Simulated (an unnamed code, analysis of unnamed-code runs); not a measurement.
# SrCd2P2(001): segregation of V_Cd, part 2 of 3

How does the energy of V_Cd change with depth under the (001) face of SrCd2P2? Model: a cell of 40 host atoms with 1 Cd taken out, a symmetric slab with vacuum.

unnamed code; plane-wave PAW DFT, PBEsol; a slab with vacuum, neutral defects.

So far. Step 2 (The clean slab): On a dense mesh the slab's energy differs by 17 meV an atom, so the supercells take one more k-point along each vector. Step 3 (Does the supercell reconstruct?): Atoms end at most 0.03 Å from the small cell's positions, so the small cell's structure is at least a local minimum.

### Step 4. The defect, layer by layer

Level of this step: plane-wave PAW DFT, PBEsol, periodic cell with vacuum; relaxation of a neutral defect in a slab (unnamed code).

Each layer's defect is relaxed from random displacements, at more than one total moment, because the electrons or holes left behind may pair or not. Layer 1 is shown in full.

layer1_M0.relax/input.yaml

```yaml
crystal:
  lattice:
    - [8.719044, 0.0, 0.0]
    - [4.359522, 7.550914, 0.0]
    - [0.0, 0.0, 26.0]
  atoms:
    - { symbol: Sr, position: [0.00026903, -8.851e-05, 0.36313813] }
    - { symbol: Sr, position: [0.00019515, -0.00015375, 0.63680326] }
    - { symbol: Cd, position: [0.16692884, 0.16659709, 0.27103214] }
    - { symbol: Cd, position: [0.33359782, 0.33324401, 0.46255535] }
    - { symbol: Cd, position: [0.16686701, 0.16656223, 0.53739908] }
    - { symbol: P, position: [0.33358414, 0.33327665, 0.29020813] }
    - { symbol: P, position: [0.1669346, 0.16657689, 0.43219748] }
    - { symbol: P, position: [0.33355371, 0.33320074, 0.56774781] }
    - { symbol: P, position: [0.16688595, 0.16648914, 0.70972928] }
    - { symbol: Sr, position: [0.00027199, 0.49991306, 0.36314391] }
    - { symbol: Sr, position: [0.00019393, 0.49985489, 0.63679766] }
    - { symbol: Cd, position: [0.1669202, 0.66660972, 0.27102643] }
    - { symbol: Cd, position: [0.33358384, 0.83325367, 0.46255071] }
    - { symbol: Cd, position: [0.16688099, 0.66653864, 0.53739297] }
    - { symbol: Cd, position: [0.33353959, 0.83314942, 0.72890347] }
    - { symbol: P, position: [0.3336042, 0.83325881, 0.29021704] }
    - { symbol: P, position: [0.16694004, 0.66657447, 0.43219646] }
    - { symbol: P, position: [0.33354785, 0.83321143, 0.56774174] }
    - { symbol: P, position: [0.16686755, 0.66649494, 0.7097327] }
    - { symbol: Sr, position: [0.50024708, -5.659e-05, 0.36313446] }
    - { symbol: Sr, position: [0.5002253, -0.00015784, 0.63679745] }
    - { symbol: Cd, position: [0.66692216, 0.16660429, 0.2710262] }
    - { symbol: Cd, position: [0.83360773, 0.33322027, 0.46254844] }
    - { symbol: Cd, position: [0.66689209, 0.16654217, 0.53738595] }
    - { symbol: Cd, position: [0.83354822, 0.33316482, 0.72890458] }
    - { symbol: P, position: [0.83359359, 0.33326345, 0.29020453] }
    - { symbol: P, position: [0.66693108, 0.16657377, 0.432195] }
    - { symbol: P, position: [0.83353339, 0.3332257, 0.56774334] }
    - { symbol: P, position: [0.66687368, 0.16650849, 0.70973711] }
    - { symbol: Sr, position: [0.50026866, 0.49991688, 0.36313132] }
    - { symbol: Sr, position: [0.5002176, 0.4998558, 0.63678872] }
    - { symbol: Cd, position: [0.66694151, 0.66659782, 0.27103016] }
    - { symbol: Cd, position: [0.833599, 0.83323116, 0.46253916] }
    - { symbol: Cd, position: [0.66688707, 0.66655769, 0.53737646] }
    - { symbol: Cd, position: [0.83352461, 0.83316381, 0.72890523] }
    - { symbol: P, position: [0.83359224, 0.8332731, 0.2902059] }
    - { symbol: P, position: [0.66692416, 0.66656913, 0.43219397] }
    - { symbol: P, position: [0.83354529, 0.83320461, 0.56774078] }
    - { symbol: P, position: [0.66686475, 0.66649636, 0.70972909] }
basis:
  ecutwfc: 420
  xc_grid: 2
hamiltonian:
  xc: pbesol
kpoints:
  mp_grid: { grid: [3, 3, 1] }
scf:
  occupations: { method: fermi_dirac, width: 0.01 }
  max_iter: 80
output:
  forces: true
relax:
  f_tol: 0.03
  max_steps: 90
  random_displacement: { amplitude: 0.05, seed: 8008 }
```

On the command line:

```sh
$ dft run input.yaml --threads 8 --pin off --max-ram 18841MiB --backend cpu --events-out ev --progress --plain --runs-dir out
```

Numbers of over 12 decimals in the logs are rounded to 6 here.

The log of the run:

```text
[...]
Crystal: 39 atoms, lattice volume = 1711.756 Å³
Basis set: ecut = 420 eV, 33549 PW (Γ), exchange–correlation on 120×120×360 points (8 copies of the dense FFT grid, shifted against one another)
Bands: 276, of which v1, the nominal top of the filled ones, is band 230 counted from 1 (229 counted from 0)
Symmetry: 1 space group operations
k-points: 5 of 9 (time reversal used)
[...]
SCF iter   1: F=—  HF=-162556.861262 eV  |F-HF|=—  |Δ(HF+E_count)|=         —  Δρ=4.31e-3  dr2=9.49e-1  ethr=1.77e-3  ⟨swp⟩=10.4  Hψ=7299  notcnv=0  defer=138
[...]
SCF iter   9: F=-162556.718341 eV  HF=-162556.718348 eV  |F-HF|=6.54e-6  |Δ(HF+E_count)|=   1.32e-6  Δρ=7.81e-6  dr2=7.91e-6  ethr=4.89e-9  ⟨swp⟩=4.2  Hψ=4057  notcnv=0
SCF 1 converged in 9 iterations: F = -162556.718341 eV  dr2 = 7.91e-6
[...]
relax step   1: F+E_penalty+E_count = -162556.71834107 eV  Δ(F+E_penalty+E_count) = +0.000e0 eV  max|allowed force component| = 5.100e-1 eV/Å  Δτ_max = 0.0000 Å  (9 SCF iters, dr2 threshold 2.25e-5 eV, accepted)
[...]
relax step   2: F+E_penalty+E_count = -162556.96810661 eV  Δ(F+E_penalty+E_count) = -2.498e-1 eV  max|allowed force component| = 2.179e-1 eV/Å  Δτ_max = 0.1580 Å  (8 SCF iters, dr2 threshold 1.63e-5 eV, accepted)
[...]
relax step   4: F+E_penalty+E_count = -162557.00611166 eV  Δ(F+E_penalty+E_count) = -6.146e-3 eV  max|allowed force component| = 7.566e-3 eV/Å  Δτ_max = 0.0234 Å  (8 SCF iters, accepted)
SCF converged after 8 iterations
Free energy (F): -162557.006112 eV
[...]
Internal energy: -162557.001669 eV  (E = F + TS)
E sigma→0 (E₀):  -162557.003891 eV
Entropy (-TS):   -0.004442 eV (-0.114 meV/atom)
Fermi energy:    2.715514 eV
[...]
--- Forces (eV/Å), atoms counted from 1 ---
  atom   1  Sr    -0.00032297    -0.00057280    -0.00055656
  atom   2  Sr    -0.00089672     0.00074806    -0.00046924
  atom   3  Cd    -0.00030202     0.00160239    -0.00203602
  atom   4  Cd    -0.00036769    -0.00034309     0.00427330
  atom   5  Cd    -0.00266231    -0.00133773     0.00652944
  atom   6  P     -0.00056485    -0.00015588     0.00022961
  atom   7  P      0.00022786     0.00063886    -0.00118859
  atom   8  P      0.00022106     0.00032966     0.00156112
  atom   9  P      0.00140968     0.00131192     0.00165658
  atom  10  Sr    -0.00002826    -0.00060528    -0.00026877
  atom  11  Sr    -0.00756631     0.00479839     0.00538750
  atom  12  Cd    -0.00016493     0.00030026    -0.00232829
  atom  13  Cd    -0.00213208    -0.00039507    -0.00240116
  atom  14  Cd     0.00004259     0.00287229     0.00522980
[...]
atom  35  Cd     0.00394405     0.00142697    -0.00584321
  atom  36  P      0.00015808    -0.00106006    -0.00032483
  atom  37  P     -0.00056400     0.00105644    -0.00350939
  atom  38  P      0.00120310    -0.00038598     0.00061031
  atom  39  P      0.00075038    -0.00013331    -0.00752423
  max |Σ_I F_I| component: 1.05e-4 eV/Å
--- Relaxed structure (4 steps of the walk, 4 accepted, 0 SCFs on fresh bases) ---
  F+E_penalty+E_count = -162557.00611166 eV   max|allowed force component| = 7.566e-3 eV/Å
  atoms:
    - { symbol: Sr, position: [6.502581351715256e-5, 8.268296520884108e-5, 0.363366] }
    - { symbol: Sr, position: [0.000191, -5.695917428218609e-5, 0.633288] }
    - { symbol: Cd, position: [0.166725, 0.166652, 0.270449] }
    - { symbol: Cd, position: [0.333423, 0.333404, 0.462303] }
    - { symbol: Cd, position: [0.167206, 0.167102, 0.537452] }
    - { symbol: P, position: [0.333401, 0.333383, 0.289571] }
    - { symbol: P, position: [0.166581, 0.166574, 0.431852] }
    - { symbol: P, position: [0.333524, 0.333295, 0.567042] }
    - { symbol: P, position: [0.162096, 0.161874, 0.707860] }
    - { symbol: Sr, position: [-5.942963234994991e-5, 0.500128, 0.363165] }
    - { symbol: Sr, position: [0.008604, 0.495734, 0.640331] }
    - { symbol: Cd, position: [0.166697, 0.666762, 0.270460] }
    - { symbol: Cd, position: [0.334910, 0.832671, 0.463084] }
    - { symbol: Cd, position: [0.167222, 0.665826, 0.537469] }
    - { symbol: Cd, position: [0.327835, 0.836095, 0.729371] }
    - { symbol: P, position: [0.333280, 0.833448, 0.289574] }
    - { symbol: P, position: [0.166578, 0.667037, 0.431848] }
    - { symbol: P, position: [0.335221, 0.832464, 0.567436] }
    - { symbol: P, position: [0.162082, 0.676072, 0.707870] }
    - { symbol: Sr, position: [0.500112, -0.000130, 0.363157] }
    - { symbol: Sr, position: [0.495964, 0.008360, 0.640341] }
    - { symbol: Cd, position: [0.666792, 0.166644, 0.270451] }
    - { symbol: Cd, position: [0.832619, 0.334942, 0.463070] }
    - { symbol: Cd, position: [0.666046, 0.167072, 0.537431] }
    - { symbol: Cd, position: [0.836328, 0.327684, 0.729393] }
    - { symbol: P, position: [0.833449, 0.333265, 0.289581] }
    - { symbol: P, position: [0.667037, 0.166577, 0.431827] }
    - { symbol: P, position: [0.832605, 0.335070, 0.567449] }
    - { symbol: P, position: [0.676375, 0.161859, 0.707871] }
    - { symbol: Sr, position: [0.500086, 0.500168, 0.363163] }
    - { symbol: Sr, position: [0.496001, 0.495743, 0.640345] }
    - { symbol: Cd, position: [0.666775, 0.666642, 0.270562] }
    - { symbol: Cd, position: [0.832649, 0.832662, 0.463070] }
    - { symbol: Cd, position: [0.666785, 0.666679, 0.538277] }
    - { symbol: Cd, position: [0.836279, 0.836087, 0.729380] }
    - { symbol: P, position: [0.833439, 0.833445, 0.289598] }
    - { symbol: P, position: [0.666751, 0.666713, 0.431137] }
    - { symbol: P, position: [0.832596, 0.832482, 0.567433] }
    - { symbol: P, position: [0.666801, 0.666625, 0.712890] }
```

Wall time 2.6 min (8 threads of Arm Neoverse V2, shared host); peak memory 8.9 GiB; 20 min of CPU time.

Relaxation path:

```
step  energy less that of the first step (eV)  largest force component (eV/Å)
   1                                   0.0000                          0.5100
   2                                  -0.2498                          0.2179
   3                                  -0.2816                          0.0720
   4                                  -0.2878                          0.0076
```

The atoms that moved most (Å, from the sites as typed, ahead of the random displacement):

```
atom      dx      dy      dz  length
Sr11   0.056  -0.032   0.092   0.112
Sr31  -0.054  -0.032   0.092   0.112
Sr21   0.001   0.063   0.092   0.112
 Sr2   0.001   0.000  -0.092   0.092
 P29   0.063  -0.036  -0.049   0.088
 P19   0.001   0.071  -0.049   0.086
  P9  -0.061  -0.036  -0.049   0.086
 P39   0.001   0.000   0.082   0.082
```

The relaxed structure:

```xyz
39
Lattice="8.7190 0.0000 0.0000 4.3595 7.5509 0.0000 0.0000 0.0000 26.0000" Properties=species:S:1:pos:R:3
Sr    0.0009    0.0006    9.4475
Sr    0.0014   -0.0004   16.4655
Cd    2.1802    1.2584    7.0317
Cd    4.3606    2.5175   12.0199
Cd    2.1864    1.2618   13.9738
P     4.3603    2.5173    7.5288
P     2.1786    1.2578   11.2281
P     4.3610    2.5167   14.7431
P     2.1190    1.2223   18.4044
Sr    2.1798    3.7764    9.4423
Sr    2.2362    3.7432   16.6486
Cd    4.3602    5.0347    7.0320
Cd    6.5501    6.2874   12.0402
Cd    4.3607    5.0276   13.9742
Cd    6.5034    6.3133   18.9637
P     6.5393    6.2933    7.5289
P     4.3604    5.0367   11.2280
P     6.5520    6.2859   14.7533
P     4.3605    5.1050   18.4046
Sr    4.3599   -0.0010    9.4421
Sr    4.3608    0.0631   16.6489
Cd    6.5403    1.2583    7.0317
Cd    8.7198    2.5291   12.0398
Cd    6.5356    1.2615   13.9732
Cd    8.7205    2.4743   18.9642
P     8.7198    2.5165    7.5291
P     6.5421    1.2578   11.2275
P     8.7203    2.5301   14.7537
P     6.6030    1.2222   18.4046
Sr    6.5408    3.7767    9.4422
Sr    6.4859    3.7433   16.6490
Cd    8.7199    5.0338    7.0346
Cd   10.8899    6.2874   12.0398
Cd    8.7201    5.0340   13.9952
Cd   10.9365    6.3132   18.9639
P    10.9002    6.2933    7.5295
P     8.7200    5.0343   11.2096
P    10.8887    6.2860   14.7532
P     8.7200    5.0336   18.5351
```

Neighbours of the ideal centre at the end:

```
atom  distance (Å)
  P9         2.645
 P29         2.646
 P19         2.646
Sr21         3.364
Sr11         3.365
Sr31         3.365
  P8         4.208
Cd35         4.359
Cd15         4.359
Cd25         4.359
```

All relaxations:

```
layer  depth (Å)  moment (μB)    outcome  structures computed  largest displacement from the input (Å)     time
    1       0.00            0  converged                    4                                     0.11  2.6 min
    1       0.00            2  converged                    4                                     0.13  5.7 min
    2       4.98            0  converged                    4                                     0.20  2.8 min
    2       4.98            2  converged                    4                                     0.18  6.8 min
```

The relaxation ends 7.4 meV an atom lower than the displaced start, with a largest force component of 0.0076 eV/Å.

(Continued in part 3 of 3.)

[Logs are printed without paths, hosts, clocks, repeated set-up lines and the standing remarks that a program may print on its own settings, such as how far it seeks lower states.]

[Hosts, paths, dates, database ids (printed as entryN), source tags and the programs' standing remarks are cut or masked in the printed files.]

[Maps of the electrostatic potential energy from the unnamed code leave out the sawtooth potential of an applied field or a dipole correction, so their vacuum need not be flat.]
